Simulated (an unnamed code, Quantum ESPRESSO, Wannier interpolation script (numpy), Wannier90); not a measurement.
# Berry curvature and Hall response of CrO2, part 3 of 4

Wanted: a Wannier model of CrO2 with spin–orbit coupling, checked against the run, and its Hall response.

Quantum ESPRESSO and Wannier90; PBE, plane waves, spinors with spin–orbit coupling; Wannier interpolation.

So far. Step 2 (SCF on spinors): The run ends ferromagnetic, in the typed pattern.

## (9) Interpolation on dense meshes

Level of this step: Wannier interpolation of PBE plane-wave DFT on spinors with spin-orbit coupling, PseudoDojo norm-conserving fully relativistic potentials; rigid bands, intrinsic parts; majority spin along the axis (Wannier interpolation script (numpy)).

Now the model is summed over the zone. Several meshes show the convergence; the finer ones use the symmetry of the state to skip equivalent points.

A script takes Wannier90's subspace and gauge as they are, with no iterations of its own, and reads the exact spin matrices. Pairs of states closer than 0.02 eV are damped in the spin and orbital sums (the key broadening serves the optics alone). Meshes are rounded to multiples of the Wannier mesh, and the results are averaged over the point group, which imposes its zeros and equalities. Vectors are given as (σ_yz, σ_zx, σ_xy). The axis is that of the majority spin, which the programs print as a positive magnetization (up less down electrons); the magnetic moment of electrons points against their spin, so papers that count along it give the other sign.

The input, berry.in:

```
seed = w
model = wannier90
reduce_mesh = true
fermi_energy = 10.85599
temperature = 300
threads = 8
electrons = 36
moments = -0.000 -0.000 1.752  -0.000 0.000 1.752  0.000 0.000 -0.081  -0.000 0.000 -0.081  0.000 0.000 -0.081  -0.000 -0.000 -0.081
meshes = 24 24 32  48 48 64  75 75 100
outer_window = -9.13 36.06
frozen_window = -9.13 12.86
broadening = 0.05
plane = -0.5 -0.5 -0.0  1 0 0  0 1 0
plane_points = 61
node_window = 0.2
node_mesh = 10
```

Launch:

```console
$ python berry.py berry.in
```

The program printed:

```text
Wannier interpolation of Berry-phase quantities

 bands 86, functions 56, k-points 36 (3 3 4), neighbours 6
 states in the outer window: 80 to 85; frozen: 40 to 44
 subspace: Omega_I = 28.6417 A^2 [...]; least singular value of the projections 2.45e-01; [...]; share on the trial orbitals 0.9933
 total spread 37.6412 A^2
   n      centre (A)                     spread (A^2)
   1    0.0000    0.0000    0.0000     1.9101
   2    0.0000    0.0000    0.0000     1.9925
   3    0.0000    0.0000    0.0000     0.5314
   4    0.0000    0.0000    0.0000     0.5650
   5    0.0000    0.0000    0.0000     0.5163
   6    0.0000    0.0000    0.0000     0.5357
[...]
sums are averaged over 16 operations of the point group (8 with time reversal)
 Fermi level of the model for 36 electrons at 300 K: 10.8378 eV (-18 meV from the typed one)
 model ready after 11 s

 anomalous Hall conductivity at the Fermi level (S/cm)
   mesh            T = 0: yz          zx          xy    |  T: yz          zx          xy       seconds   points summed
   24   24   32          0.0         0.0        17.6  |         0.0         0.0        23.2      20.3     18432
   48   48   64          0.0         0.0        18.8  |         0.0         0.0        25.0      16.1     14580
   75   75  100          0.0         0.0        19.8  |         0.0         0.0        26.1      48.1     42588
 mesh 24 24 32: spin Hall z:xy x:yz y:zx      -9.7      -0.5      -2.6; orbital    -524.7    -421.2    -386.0; Nernst   0.000   0.000   0.137
 mesh 48 48 64: spin Hall z:xy x:yz y:zx     -10.0      -0.5      -2.6; orbital    -517.8    -421.5    -391.7; Nernst   0.000   0.000   0.174
 mesh 75 75 100: spin Hall z:xy x:yz y:zx     -10.0      -0.5      -2.6; orbital    -521.1    -421.2    -396.2; Nernst   0.000   0.000   0.153
 largest part removed by the averaging on the shifted mesh 24 24 32 (noise of model and mesh): ahc 0, shc 0, ohc 0

 at the Fermi level, T = 300 K: states below 36.000, density of states 1.170 /eV a cell
 anomalous Nernst conductivity yz zx xy (A/(m K)):     0.000     0.000     0.153
 plasma energies xx yy zz (eV):    2.114    2.114    1.953
 spin moment of the model (muB):    0.000    0.000    3.999
 orbital moment about the atoms (muB):   0.0000   0.0000  -0.0671
 spin Hall conductivity ((hbar/e) S/cm); rows current, columns field
   x         0.0        0.0        0.0
             0.0        0.0       -0.5
             0.0        2.6        0.0
   y         0.0        0.0        0.5
             0.0        0.0        0.0
            -2.6        0.0        0.0
   z         0.0      -10.0        0.0
            10.0        0.0        0.0
             0.0        0.0        0.0
 orbital (atom-centred) Hall conductivity ((hbar/e) S/cm); rows current, columns field
   x         0.0        0.0        0.0
             0.0        0.0     -421.2
             0.0      396.2        0.0
   y         0.0        0.0      421.2
             0.0        0.0        0.0
          -396.2        0.0        0.0
   z         0.0     -521.1        0.0
           521.1        0.0        0.0
             0.0        0.0        0.0
[...]
curvature map on 61 x 61 points: largest |Omega| x y z (A^2)        0.0        0.0        0.1

 touching points of neighbouring bands within 0.2 eV: 15 found (7 s; the search isn't exhaustive)
    k (fractional)              lower band  E-EF (eV)  Chern number
  -0.3231  -0.3231  -0.3920       36       0.046 line or unresolved
   0.0256   0.5000   0.1264       35      -0.130 line or unresolved
   0.5000   0.0144   0.1252       35      -0.129 line or unresolved
   0.0419   0.5000  -0.1292       35      -0.135 line or unresolved
   0.5000   0.0649  -0.1332       35      -0.148 line or unresolved
   0.3209   0.3209  -0.3915       36       0.048 line or unresolved
  -0.5000  -0.5000   0.4084       36      -0.053 line or unresolved
   0.4957   0.4999  -0.4673       37       0.012 line or unresolved
  -0.4997   0.4985  -0.5000       35      -0.171 line or unresolved
  -0.3231  -0.3231   0.3920       36       0.046 line or unresolved
   0.5000   0.5000  -0.4084       36      -0.053 line or unresolved
   0.3231   0.3231   0.3920       36       0.046 line or unresolved
   0.0238  -0.0001   0.5000       35       0.049 line or unresolved
   0.3231  -0.3231  -0.3920       36       0.045 line or unresolved
  -0.3231   0.3231  -0.3920       36       0.045 line or unresolved

 done after 114 s
```

Wall time 1.9 min (8 threads of Arm Neoverse V2, shared host); peak memory 0.59 GiB.

The model follows the run's bands within 1.5 eV of the Fermi energy to 2.3 meV r.m.s. and 20 meV at worst, inside the 50 and 400 meV that were set as limits.

On the meshes from coarse to fine the Hall conductivity along the spin axis at 300 K reads 23, 25 and 26 S/cm. The value is small, and the last step changes it by about 1.

On the meshes from coarse to fine the spin Hall component z:xy at 300 K reads -10, -10 and -10 (hbar/e) S/cm. The value is small.

T = 300 K, mesh [75, 75, 100]. Anomalous Hall conductivity, xy against shift of the Fermi energy, zero at the neutral filling:

shift of the Fermi energy (eV), anomalous Hall conductivity, xy (S/cm) and a bar from the least value:
```
    -1.50         75 ###########
    -1.40         14 #########
    -1.30          0 #########
    -1.20         -8 #########
    -1.10        -53 #######
    -1.00        -28 ########
    -0.90       -160 ####
    -0.80       -267 
    -0.65        236 #################
    -0.55        636 ##############################
    -0.45        544 ###########################
    -0.35        355 #####################
    -0.25        374 #####################
    -0.15        130 #############
    -0.05         36 ##########
     0.00         26 ##########
     0.05         15 #########
     0.15         -3 #########
     0.25         12 #########
     0.35         19 #########
     0.45         16 #########
     0.55          8 #########
     0.65          2 #########
     0.80          5 #########
     0.90          1 #########
     1.00          2 #########
     1.10         15 #########
     1.20         -6 #########
     1.30        -36 ########
     1.40        -48 #######
     1.50        -61 #######
```

T = 300 K, mesh [75, 75, 100]. Anomalous Nernst conductivity, xy against shift of the Fermi energy, zero at the neutral filling:

```
shift of the Fermi energy (eV)  anomalous Nernst conductivity, xy (A/(m K))
                         -1.50                                        0.273
                         -1.35                                        0.101
                         -1.20                                         0.19
                         -1.05                                       -0.242
                         -0.95                                        0.949
                         -0.80                                       -0.746
                         -0.65                                        -3.12
                         -0.50                                        0.781
                         -0.35                                        0.294
                         -0.20                                         1.95
                         -0.05                                        0.262
                          0.00                                        0.153
                          0.05                                        0.183
                          0.20                                       -0.094
                          0.35                                       -0.036
                          0.50                                        0.073
                          0.65                                        0.037
                          0.80                                       -0.022
                          0.95                                       -0.015
                          1.05                                       -0.102
                          1.20                                        0.251
                          1.35                                        0.077
                          1.50                                         0.18
```

Bands and moments of 0 K. Anomalous Nernst conductivity, xy against T:

```
T (K)  anomalous Nernst conductivity, xy (A/(m K))
   50                                       -0.108
  100                                       -0.009
  150                                        0.035
  200                                        0.068
  300                                        0.153
  400                                        0.282
  500                                        0.446
```

T = 300 K, mesh [75, 75, 100]. The spin Hall conductivity, z:xy by shift of the Fermi energy, zero at the neutral filling:

```
shift of the Fermi energy (eV)  spin Hall conductivity, z:xy ((hbar/e) S/cm)
                         -1.50                                          14.2
                         -1.35                                           0.6
                         -1.20                                           0.4
                         -1.05                                          -1.5
                         -0.95                                          16.7
                         -0.80                                          76.2
                         -0.65                                           -83
                         -0.50                                          -285
                         -0.35                                          -159
                         -0.20                                          -120
                         -0.05                                         -15.4
                          0.00                                           -10
                          0.05                                          -7.5
                          0.20                                          -5.4
                          0.35                                          -6.3
                          0.50                                            -4
                          0.65                                          -3.2
                          0.80                                          -1.9
                          0.95                                          -0.2
                          1.05                                          -0.7
                          1.20                                          -5.8
                          1.35                                         -12.5
                          1.50                                         -11.8
```

The orbital current is built from atom-centred L of all projected shells; its size, and at times its sign, hang on that choice and on the model.

T = 300 K, mesh [75, 75, 100]. Table of orbital Hall conductivity, z:xy by shift of the Fermi energy, zero at the neutral filling:

```
shift of the Fermi energy (eV)  orbital Hall conductivity, z:xy ((hbar/e) S/cm)
                         -1.50                                            -2224
                         -1.35                                            -2081
                         -1.20                                             -878
                         -1.05                                             -403
                         -0.95                                             -706
                         -0.80                                            -1197
                         -0.65                                             -913
                         -0.50                                             -108
                         -0.35                                              215
                         -0.20                                             -111
                         -0.05                                             -495
                          0.00                                             -521
                          0.05                                             -511
                          0.20                                             -487
                          0.35                                             -434
                          0.50                                             -151
                          0.65                                             -110
                          0.80                                             -275
                          0.95                                             -468
                          1.05                                             -413
                          1.20                                             -231
                          1.35                                             -119
                          1.50                                            -23.2
```

Touching points found near the Fermi energy:

```
     k1        k2       k3  lower band of the model  E - EF (eV)  Chern number (0: line or unresolved)
-0.3231   -0.3231   -0.392                       36        0.046                                     0
 0.0256       0.5   0.1264                       35        -0.13                                     0
    0.5    0.0144   0.1252                       35       -0.129                                     0
 0.0419       0.5  -0.1292                       35       -0.135                                     0
    0.5    0.0649  -0.1332                       35       -0.148                                     0
 0.3209    0.3209  -0.3915                       36        0.048                                     0
   -0.5      -0.5   0.4084                       36       -0.053                                     0
 0.4957    0.4999  -0.4673                       37        0.012                                     0
-0.4997    0.4985     -0.5                       35       -0.171                                     0
-0.3231   -0.3231    0.392                       36        0.046                                     0
    0.5       0.5  -0.4084                       36       -0.053                                     0
 0.3231    0.3231    0.392                       36        0.046                                     0
 0.0238  -1.00e-4      0.5                       35        0.049                                     0
 0.3231   -0.3231   -0.392                       36        0.045                                     0
-0.3231    0.3231   -0.392                       36        0.045                                     0
```

[end of part 3 of 4]

[Logs and program files are shortened in this print: banners, set-up blocks, solver, clock and traceback lines can be left out without a mark of their own.]

[Logs are printed without paths, hosts, clocks, repeated set-up lines and the standing remarks that a program may print on its own settings, such as how far it seeks lower states.]

[Hosts, paths, dates, database ids (printed as entryN), source tags and the programs' standing remarks are cut or masked in the printed files.]

[Where a cell is said to come from a database of computed structures, the database is the Materials Project.]

[Lattice constants of own cells that a recipe calls measured were typed without a cited source.]

[This study's Quantum ESPRESSO runs used version 7.5.]
